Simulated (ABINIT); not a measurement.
# CaS (Oldhamite): Bethe-Salpeter spectra with ABINIT, part 3 of 3

Wanted: excitons and ε₂ of CaS (Oldhamite), with cost.

ABINIT 10.8.3; PBE and many-body steps on it, plane waves. Known limits of the many-body steps: not at the basis limit; bindings not settled in the k mesh.

So far. Step 9 (Dielectric constant by perturbation theory): The field response gives a mean ε∞ of 5.02, which the model screening below takes as its input. Step 11 (Empty states on the mesh, 6×6×6 mesh, 22 bands): On this mesh the gap is 2.409 eV.

The database entry behind the starting cell differs from later determinations by our own check (0.1 to 0.3 % short, probably kX units), so it need not match the best structure at ambient conditions.

**13. Empty states on the mesh, 8×8×8 mesh, 22 bands**

This step: DFT, PBE, plane waves, norm-conserving pseudopotentials.

Input file run.abi:

```
acell 3*1.0 Angstrom
rprim 
  -0.000000000000 2.843000000000 2.843000000000
  2.843000000000 -0.000000000000 2.843000000000
  2.843000000000 2.843000000000 -0.000000000000
ntypat 2
znucl 20 16
natom 2
typat 1 2
xred 
  0.000000000000 0.000000000000 0.000000000000
  0.500000000000 0.500000000000 0.500000000000
pp_dirpath "pseudos"
pseudos "Ca.upf, S.upf"
ecut 28
ngkpt 8 8 8
nshiftk 1
shiftk 0.11 0.21 0.31
kptopt 3
chksymbreak 0
iscf -2
irdden 1
istwfk *1
nband 22
nbdbuf 4
tolwfr 1e-09
nstep 60
prtvol 0
indata_prefix "in"
outdata_prefix "out"
tmpdata_prefix "tmp"
```

Run with:

```sh
> OMP_NUM_THREADS=1 mpirun -n 4 abinit run.abi > log
```

Numbers of over 12 decimals in the logs are rounded to 6 here.

Output:

```text
.Version 10.8.3 of ABINIT. v10.8.2 released Aug 2026.

 Symmetries : space group Fm -3 m (#225); Bravais cF (face-center cubic)
[... echo of the input left out ...]
== DATASET  1 ==================================================================
-   mpi_nproc: 4, omp_nthreads: 1 (-1 if OMP is not activated)

--- !DatasetInfo
iteration_state: {dtset: 1, }
dimensions: {natom: 2, nkpt: 512, mband: 22, nsppol: 1, nspinor: 1, nspden: 1, mpw: 2211, }
cutoff_energies: {ecut:  28.0, pawecutdg:  -1.0, }
[...]
-1.28618   -0.58704   -0.58699   -0.58698   -0.26134    0.15267    0.15428    0.15446
   0.30751    0.30871    0.30889    0.31079    0.33014    0.33141    0.55520    0.63238
   0.63303    0.63482    0.72781    0.73854    0.77275    0.77470
 prteigrs : prtvol=0 or 1, do not print more k-points.

== END DATASET(S) ==============================================================
================================================================================

 -outvars: echo values of variables after computation  --------
            nband          22
             nkpt         512
          spgroup         225
 [... the other variables as echoed above ...]

 Calculation completed.
```

Elapsed: 2 min, on 4 MPI ranks of Arm Neoverse V1, shared host; peak memory 0.63 GiB.

This step gave:

- gap: 2.385 eV
- k of the valence top: 0.0138, 0.0263, 0.0388
- k of the conduction bottom: 0.0138, -0.4737, -0.4612
- least direct gap: 3.184 eV
- k points computed: 512
- lowest point of the top converged band, above the valence top: 11.67 eV

On this mesh the gap is 2.385 eV.

**14. Denser, shifted k mesh (8×8×8)**

This step: Bethe-Salpeter equation on PBE with a scissors shift, plane waves, norm-conserving pseudopotentials.

run.abi, as its differences from that of step 13:

```diff
@@ -20,10 +20,23 @@
 chksymbreak 0
-iscf -2
+istwfk *1
+occopt 1
+irdwfk 1
+optdriver 99
+bs_calctype 1
+mbpt_sciss 1.898 eV
+bs_loband 6
+nband 12
+bs_exchange_term 1
+bs_coulomb_term 21
+bs_coupling 0
+bs_algorithm 2
+bs_freq_mesh 0 11 0.1 eV
+zcut 0.15 eV
+ecuteps 3
+ecutwfn 14
+inclvkb 2
+mdf_epsinf 5.02
 irdden 1
-istwfk *1
-nband 22
-nbdbuf 4
-tolwfr 1e-09
-nstep 60
-prtvol 0
+bs_haydock_niter 300
+bs_haydock_tol -0.02 0
 indata_prefix "in"
```

Output:

```text
.Version 10.8.3 of ABINIT. v10.8.2 released Aug 2026.

 Symmetries : space group Fm -3 m (#225); Bravais cF (face-center cubic)
[... echo of the input left out ...]
== DATASET  1 ==================================================================
-   mpi_nproc: 4, omp_nthreads: 1 (-1 if OMP is not activated)

--- !DatasetInfo
iteration_state: {dtset: 1, }
dimensions: {natom: 2, nkpt: 512, mband: 12, nsppol: 1, nspinor: 1, nspden: 1, mpw: 789, }
cutoff_energies: {ecut:  14.0, pawecutdg:  -1.0, }
[...]
0.1000   4.2573   0.0037   3.4072   0.0014   3.7042   0.0020
   0.2000   4.2610   0.0075   3.4086   0.0028   3.7062   0.0040
[...]
0.8000   4.3378   0.0318   3.4365   0.0113   3.7466   0.0165
   0.9000   4.3604   0.0364   3.4446   0.0129   3.7583   0.0188

== END DATASET(S) ==============================================================
================================================================================

 -outvars: echo values of variables after computation  --------
           etotal      0.0000000000E+00
            nband          12
             nkpt         512
          spgroup         225
 [... the other variables as echoed above ...]

 Calculation completed.
```

It took 5.9 min on 4 MPI ranks; peak memory 2.4 GiB.

This step gave:

| Item | Value |
| --- | --- |
| direct gap of the transition levels | 5.082 eV |
| transitions in the window | 6144 |
| Coulomb term of one mesh cell | 0.2842 eV |

**15. Two recursion steps**

run.abi, as its differences from that of step 14:

```diff
@@ -15,6 +15,6 @@
 ecut 28
-ngkpt 8 8 8
+ngkpt 6 6 6
 nshiftk 1
-shiftk 0.11 0.21 0.31
-kptopt 3
+shiftk 0 0 0
+kptopt 1
 chksymbreak 0
@@ -26,17 +26,15 @@
 mbpt_sciss 1.898 eV
-bs_loband 6
-nband 12
+bs_loband 7
+nband 10
 bs_exchange_term 1
-bs_coulomb_term 21
+bs_coulomb_term 11
 bs_coupling 0
 bs_algorithm 2
-bs_freq_mesh 0 11 0.1 eV
+bs_freq_mesh 0 8 0.05 eV
 zcut 0.15 eV
-ecuteps 3
+ecuteps 4
 ecutwfn 14
 inclvkb 2
-mdf_epsinf 5.02
-irdden 1
-bs_haydock_niter 300
-bs_haydock_tol -0.02 0
+irdscr 1
+bs_haydock_niter 2
 indata_prefix "in"
```

Output:

```text
.Version 10.8.3 of ABINIT. v10.8.2 released Aug 2026.

 Symmetries : space group Fm -3 m (#225); Bravais cF (face-center cubic)
[... echo of the input left out ...]
== DATASET  1 ==================================================================
-   mpi_nproc: 4, omp_nthreads: 1 (-1 if OMP is not activated)

--- !DatasetInfo
iteration_state: {dtset: 1, }
dimensions: {natom: 2, nkpt: 16, mband: 10, nsppol: 1, nspinor: 1, nspden: 1, mpw: 786, }
cutoff_energies: {ecut:  14.0, pawecutdg:  -1.0, }
electrons: {nelect:   1.60000000E+01, charge:   0.00000000E+00, occopt:   1.00000000E+00, tsmear:   1.00000000E-02, }

 Exciton: Calculation of dielectric properties by solving the Bethe-Salpeter equation
 in frequency domain and reciprocal space on a transitions basis set.
 Based on a program developed by L. Reining, V. Olevano, F. Sottile,
 S. Albrecht, and G. Onida. Incorporated in ABINIT by M. Giantomassi.

.Using double precision arithmetic ; gwpc =  8

[... cell and pseudopotentials left out ...]
--------------------------------------------------------------------------------

 ==== K-mesh for the wavefunctions ====
 Number of points in the irreducible wedge :    16
[... list of points left out ...]
 Together with 48 symmetry operations and time-reversal symmetry
 yields   216 points in the full Brillouin Zone.

 ==== Q-mesh for the screening function ====
 Number of points in the irreducible wedge :    16
[... list of points left out ...]
 Together with 48 symmetry operations and time-reversal symmetry
 yields   216 points in the full Brillouin Zone.

 vcoul_init : cutoff-mode = AUXILIARY_FUNCTION
 q-points for optical limit:   1
     1)      0.000010    0.000020    0.000030
 setmesh: FFT mesh size selected  =    20x   20x   20
[...]
q = (  0.987337  0.000000  0.000000) [r.l.u.]
 q = (  0.000000  0.987337  0.000000) [r.l.u.]
 q = (  0.000000  0.000000  0.987337) [r.l.u.]
 q = (  0.000000  0.855059  0.855059) [r.l.u.]
 q = (  0.855059  0.000000  0.855059) [r.l.u.]
 q = (  0.855059  0.855059  0.000000) [r.l.u.]
 Number of electrons calculated from density =   15.9948; Expected =   16.0000
 average of density, n =  0.051573
 r_s =    1.6666
 omega_plasma =   21.9062 [eV]

. Writing resonant excitonic Hamiltonian on file out_BSR; file size=   0.01 [Gb].
 Writing KS-RPA macroscopic dielectric function without local fields to file: out_RPA_NLF_MDF
 Writing GW-RPA macroscopic dielectric function without local fields to file: out_GW_NLF_MDF
 WARNING: Haydock algorithm did not converge within   2.00E-02 after 2 iterations.
 WARNING: Haydock algorithm did not converge within   2.00E-02 after 2 iterations.
 WARNING: Haydock algorithm did not converge within   2.00E-02 after 2 iterations.
 WARNING: Haydock algorithm did not converge within   2.00E-02 after 2 iterations.
 WARNING: Haydock algorithm did not converge within   2.00E-02 after 2 iterations.
 WARNING: Haydock algorithm did not converge within   2.00E-02 after 2 iterations.
 Writing EXC Macroscopic dielectric function to file: out_EXC_MDF

 Macroscopic dielectric function:
 omega [eV] <KS_RPA_nlf>  <GW_RPA_nlf>  <BSE>
   0.0000   3.2893   0.0000   2.6485   0.0000   3.2884   0.0000
   0.0500   3.2896   0.0016   2.6486   0.0005   3.2887   0.0017
   0.1000   3.2904   0.0032   2.6489   0.0011   3.2896   0.0034
[...]
0.4000   3.3062   0.0129   2.6543   0.0044   3.3069   0.0140
   0.4500   3.3108   0.0146   2.6559   0.0049   3.3118   0.0158

== END DATASET(S) ==============================================================
================================================================================

 -outvars: echo values of variables after computation  --------
           etotal      0.0000000000E+00
            nband          10
             nkpt          16
          spgroup         225
 [... the other variables as echoed above ...]

 Calculation completed.
```

Wall time 11 s (4 MPI ranks); peak memory 0.33 GiB.

The run ended normally, though the input holds a fault or crude settings.

The fault put into this input: two recursion steps.

**16. The runs together**

Times are wall times on 4 MPI ranks of Arm Neoverse V1, shared host, good to a factor of about two.

| run | mesh | transitions | broadening (eV) | direct gap (eV) | lowest state (eV) | binding (eV) | mesh cell's term (eV) | tallest peak (eV) | height | time |
| --- | --- | --- | --- | --- | --- | --- | --- | --- | --- | --- |
| excitons | 6×6×6 | 1944 | 0.15 | 5.060 | 4.629 | 0.431 | 0.404 | 6.60 | 6.83 | 70 s |
| triplet (no exchange term) | 6×6×6 | 1944 | 0.15 | 5.060 | 4.613 | 0.447 | 0.404 | - | - | 67 s |
| beyond Tamm-Dancoff | 6×6×6 | 864 | 0.15 | 5.060 | 4.630 | 0.430 | 0.404 | 5.45 | 5.96 | 43 s |
| RPA with local fields (no direct term) | 6×6×6 | 1944 | 0.15 | 5.060 | - | - | - | 8.30 | 8.94 | 3.2 s |
| model screening | 6×6×6 | 1944 | 0.15 | 5.060 | - | - | 0.379 | 7.80 | 7.19 | 40 s |
| shifted k mesh (6×6×6) | 6×6×6 | 3888 | 0.15 | 5.098 | - | - | 0.379 | 6.70 | 8.54 | 2.5 min |
| denser, shifted k mesh (8×8×8) | 8×8×8 | 6144 | 0.15 | 5.082 | - | - | 0.284 | 7.10 | 6.67 | 5.9 min |

**17. Results**

```json
{"excitons": "lowest state 4.629 eV (not settled in the k mesh)", "triplet (no exchange term)": "lowest state 4.613 eV (not settled in the k mesh)", "beyond Tamm-Dancoff": "lowest state 4.630 eV (not settled in the k mesh)", "RPA with local fields (no direct term)": "tallest peak 8.3 eV", "model screening": "tallest peak 7.8 eV", "shifted k mesh (6×6×6)": "tallest peak 6.7 eV", "denser, shifted k mesh (8×8×8)": "tallest peak 7.1 eV"}
```

In words: On the 6×6×6 mesh the lowest exciton lies at 4.629 eV, 0.431 eV below the direct gap; one cell of the mesh carries a screened Coulomb term of 0.40 eV, so this binding is not shown settled. Triplet (no exchange term), against «excitons (6×6×6)»: the lowest state moves by −0.016 eV (keys changed: bs_exchange_term and bs_freq_mesh). Triplets are dark. Beyond Tamm-Dancoff, against «excitons (6×6×6)»: the lowest state stays within 0.01 eV (keys changed: bs_loband, nband, bs_coupling and bs_freq_mesh). RPA with local fields (no direct term), against «excitons (6×6×6)»: the tallest peak goes from 6.60 eV to 8.30 eV (keys changed: bs_coulomb_term, bs_algorithm, bs_haydock_niter and bs_haydock_tol). Model screening, against «excitons (6×6×6)»: the tallest peak goes from 6.60 eV to 7.80 eV (keys changed: bs_coulomb_term, bs_algorithm, irdscr, mdf_epsinf, irdden, bs_haydock_niter and bs_haydock_tol). Shifted k mesh (6×6×6), against «model screening (6×6×6)»: the tallest peak goes from 7.80 eV to 6.70 eV (keys changed: shiftk, kptopt, nband and ecuteps). Denser, shifted k mesh (8×8×8), against «shifted k mesh (6×6×6)»: the tallest peak goes from 6.70 eV to 7.10 eV (keys changed: ngkpt, nband and the band window). For «beyond Tamm-Dancoff» the program prints the energy to 0.01 eV alone, so further digits and smaller shifts mean nothing. A rigid shift treats all transitions alike. In the G0W0 table the openings from the upper filled bands to the empty bands at the same k run from +1.99 to +3.05 eV (median +2.40), where the shift is +1.90 eV, so peaks stand off by such differences. Lines within a few meV of each other can be one level split by numerical noise, or distinct levels. Screening is static and electronic alone, and only transitions inside the band window count.

[Paths, hosts, dates, memory and timing lines, banners, echoed tables and standing remarks are left out of the program output.]

[Logs are printed without paths, hosts, clocks, repeated set-up lines and the standing remarks that a program may print on its own settings, such as how far it seeks lower states.]

[Runs of the session that timed out or met a known fault of the program may be left out.]

[Hosts, paths, dates, database ids (printed as entryN), source tags and the programs' standing remarks are cut or masked in the printed files.]

[G0W0 gaps are taken among the corrected bands and points alone; a level outside them can change the order at an edge.]

[Where the unnamed code stands beside ABINIT at settings called matched, ABINIT's density can come from a denser mesh and the files from another edition; pairs whose starting gaps differed by over 0.03 eV were left out, so agreement reads better than it is.]
